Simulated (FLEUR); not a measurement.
# GdPd3: parallel and opposed starts, part 2 of 2

Wanted: the moments of GdPd3 and the energy of each order that was tried.

FLEUR MaX-R8.1; PBE with U = 6 eV on Gd f; all-electron FLAPW, Dirac cores, scalar-relativistic bands.

So far, largest spin moment in the muffin-tin sphere (μB): step 2 (start 1: ferro +) 7.05; step 3 (start 2: antiferro q=(0,1/2,1/2) +-) 7.06; step 4 (run 3 (antiferro q=(0,0,1/2) +-)) 7.06; step 5 (start 4: antiferro q=(1/2,1/2,1/2) +-) 7.05.

The database entry behind the starting cell differs from later determinations by our own check (about 0.3 % short), so it need not match the best structure at ambient conditions.

## 6. Order 5, typed as no spin polarisation

A spinless run shows what the cell costs with no moments; under a U that can hold a penalty on part-filled orbitals beside the lost exchange.

The k list default-1 (kpts.xml, not shown) is a Γ-centred 8×8×8 mesh.

inp.xml reads:

```
<?xml version="1.0" encoding="UTF-8" standalone="no"?>
<fleurInput fleurInputVersion="0.39">
   <comment>
      GdPd3
   </comment>
   <calculationSetup>
      <cutoffs Kmax="3.6" Gmax="10.8" GmaxXC="10.8" numbands="0"/>
      <scfLoop itmax="120" minDistance="0.0001" maxIterBroyd="15" imix="Anderson" alpha="0.05" precondParam="0.0" spinf="2.0" sdNocoIR="T"/>
      <coreElectrons ctail="T" frcor="F" kcrel="0" coretail_lmax="0"/>
      <xcFunctional name="pbe" relativisticCorrections="F"/>
      <magnetism jspins="1"/>
      <soc l_soc="F" theta="0.0" phi="0.0" spav="F"/>
      <expertModes spex="0" secvar="F"/>
      <geometryOptimization l_f="F" forcealpha="1.0" forcemix="BFGS" epsdisp="0.00001" epsforce="0.00001"/>
      <ldaU l_linMix="F" mixParam="0.05" spinf="1.0"/>
   </calculationSetup>
   <cell>
      <bzIntegration valenceElectrons="66.0" mode="hist" fermiSmearingEnergy="0.00183747">
         <kPointListSelection listName="default-1"/>
         <xi:include xmlns:xi="http://www.w3.org/2001/XInclude" href="kpts.xml"> </xi:include>
      </bzIntegration>
      <xi:include xmlns:xi="http://www.w3.org/2001/XInclude" href="sym.xml"> </xi:include>
      <bulkLattice scale="1.0">
         <bravaisMatrix>
            <row-1>    7.7100825883679995     0.0000000000000000     0.0000000000000000</row-1>
            <row-2>    0.0000000000000000     7.7100825883679995     0.0000000000000000</row-2>
            <row-3>    0.0000000000000000     0.0000000000000000     7.7100825883679995</row-3>
         </bravaisMatrix>
      </bulkLattice>
   </cell>
   <atomSpecies>
      <species name="Gadolinium (Gd)" element="Gd" atomicNumber="64">
         <mtSphere radius="2.66" gridPoints="879" logIncrement="0.015"/>
         <atomicCutoffs lmax="10" lnonsphr="8"/>
         <electronConfig flipSpins="F">
            <coreConfig>(1s1/2) (2s1/2) (2p1/2) (2p3/2) (3s1/2) (3p1/2) (3p3/2) (4s1/2) (3d3/2) (3d5/2) (4p1/2) (4p3/2) (4d3/2) (4d5/2)</coreConfig>
            <valenceConfig>(5s1/2) (5p1/2) (5p3/2) (6s1/2) (4f5/2) (4f7/2) (5d3/2) (5d5/2)</valenceConfig>
            <stateOccupation state="(4f5/2)" spinUp="1.500000" spinDown="1.500000"/>
            <stateOccupation state="(4f7/2)" spinUp="2.000000" spinDown="2.000000"/>
            <stateOccupation state="(5d3/2)" spinUp="0.200000" spinDown="0.200000"/>
            <stateOccupation state="(5d5/2)" spinUp="0.300000" spinDown="0.300000"/>
         </electronConfig>
         <energyParameters s="6" p="6" d="5" f="4"/>
         <ldaU l="3" U="6.0" J="0.0" l_amf="F"/>
         <lo type="SCLO" l="0" n="5" eDeriv="0"/>
         <lo type="SCLO" l="1" n="5" eDeriv="0"/>
      </species>
      <species name="Palladium (Pd)" element="Pd" atomicNumber="46">
         <mtSphere radius="2.66" gridPoints="879" logIncrement="0.015"/>
         <atomicCutoffs lmax="10" lnonsphr="8"/>
         <electronConfig flipSpins="F">
            <coreConfig>(1s1/2) (2s1/2) (2p1/2) (2p3/2) (3s1/2) (3p1/2) (3p3/2) (4s1/2) (3d3/2) (3d5/2)</coreConfig>
            <valenceConfig>(4p1/2) (4p3/2) (5s1/2) (4d3/2) (4d5/2)</valenceConfig>
            <stateOccupation state="(5s1/2)" spinUp="0.500000" spinDown="0.500000"/>
            <stateOccupation state="(4d3/2)" spinUp="1.800000" spinDown="1.800000"/>
            <stateOccupation state="(4d5/2)" spinUp="2.700000" spinDown="2.700000"/>
         </electronConfig>
         <energyParameters s="5" p="5" d="4" f="4"/>
         <lo type="SCLO" l="1" n="4" eDeriv="0"/>
      </species>
   </atomSpecies>
   <atomGroups>
      <atomGroup species="Gadolinium (Gd)">
         <relPos label="                   1">.0000000000 .0000000000 .0000000000</relPos>
         <force calculate="T" relaxXYZ="TTT"/>
      </atomGroup>
      <atomGroup species="Palladium (Pd)">
         <relPos label="                   2">.0000000000 1.000/2.000 1.000/2.000</relPos>
         <relPos label="                   3">1.000/2.000 .0000000000 1.000/2.000</relPos>
         <relPos label="                   4">1.000/2.000 1.000/2.000 .0000000000</relPos>
         <force calculate="T" relaxXYZ="TTT"/>
      </atomGroup>
   </atomGroups>
   <output dos="F" band="F" slice="F">
      <bandDOS minEnergy="-.5*Htr" maxEnergy="0.5*Htr" sigma="0.015" storeEVData="T"/>
      <plotting iplot="0" polar="F">
         <plot TwoD="T" vec1="  1.0  0.0  0.0" vec2="  0.0  1.0  0.0" vec3="  0.0  0.0  1.0" zero="  0.0  0.0  0.0" file="plot"/>
      </plotting>
      <moessbauerParams electricFieldGradient="F" isomerShift="F" coreHyperfine="F" valenceHyperfine="F"/>
   </output>
</fleurInput>
```

crystal.txt reads:

```
GdPd3
&input film=F cartesian=F /
4.08000000000  0.00000000000  0.00000000000
0.00000000000  4.08000000000  0.00000000000
0.00000000000  0.00000000000  4.08000000000
1.8897261246
1.0 1.0 1.0

4
64 0.00000000000  0.00000000000  0.00000000000
46 0.00000000000  0.50000000000  0.50000000000
46 0.50000000000  0.00000000000  0.50000000000
46 0.50000000000  0.50000000000  0.00000000000

&kpt div1=8 div2=8 div3=8 gamma=T /
```

Started as:

```
OMP_NUM_THREADS=1 inpgen -f crystal.txt > inpgen.log  # inp.xml is then edited as shown
OMP_NUM_THREADS=1 mpirun -n 4 fleur_MPI > fleur.log
```

It took 29 s on 4 MPI ranks of Intel Xeon Platinum 8488C (Sapphire Rapids), shared host; peak memory 0.24 GiB.

This step gave:

```
free energy                                                       : -718964.3878 eV
program's band gap on this mesh (in a metal only a level spacing) : 0.007364 eV
final state                                                       : non-magnetic (no spin polarisation)
```

It lies 9823 meV a seeded atom over the first start.

## 7. The states side by side

Free energies are divided by the number of seeded atoms, so that cells of unlike size compare. Wavevectors q in the names are fractions of the primitive cell's reciprocal vectors.

Orders:

```tsv
start	final state	typed order kept	energy over the lowest (meV a seeded atom)	largest sphere moment (μB)	net moment (μB a primitive cell)	mesh matched	CPU time (s)
ferro +	ferromagnetic	yes	4.198	7.048	7.032	yes	152.6
antiferro q=(0,1/2,1/2) +-	antiferromagnetic	yes	0	7.059	0	yes	1105
antiferro q=(0,0,1/2) +-	antiferromagnetic	yes	0.8979	7.057	0	yes	747.7
antiferro q=(1/2,1/2,1/2) +-	antiferromagnetic	yes	1.699	7.054	0	yes	740.4
no spin polarisation	non-magnetic	-	9827	0	0	yes	113.8
```

## 8. Outcome

| Item | Value |
| --- | --- |
| lowest state found | antiferromagnetic (typed antiferro q=(0,1/2,1/2) +-) |
| largest site spin moment | 7.06 μB |
| next finished state | antiferromagnetic, 0.898 meV a seeded atom higher |
| spinless run over the lowest (under a U no clean measure of the moments) | 9827 meV a seeded atom |

**Reading.** The lowest state found is antiferromagnetic, reached from the start antiferro q=(0,1/2,1/2) +-, with moments up to 7.06 μB. The two lowest states lie so close that the mesh, the functional or spin–orbit coupling could swap them. Under a U a spinless run can be left with part-filled orbitals, which the U penalises, or fall into a low-spin state, so its energy is no clean measure of what the moments gain. This is the lowest of 5 finished starts, no proof of the ground state. The f shell is half filled, so the spin-only picture is fair.

[Logs and program files are shortened in this print: banners, set-up blocks, solver, clock and traceback lines can be left out without a mark of their own.]

[Logs are printed without paths, hosts, clocks, repeated set-up lines and the standing remarks that a program may print on its own settings, such as how far it seeks lower states.]

[Hosts, paths, dates, database ids (printed as entryN), source tags and the programs' standing remarks are cut or masked in the printed files.]

[Where a cell is said to come from a database of computed structures, the database is the Materials Project.]
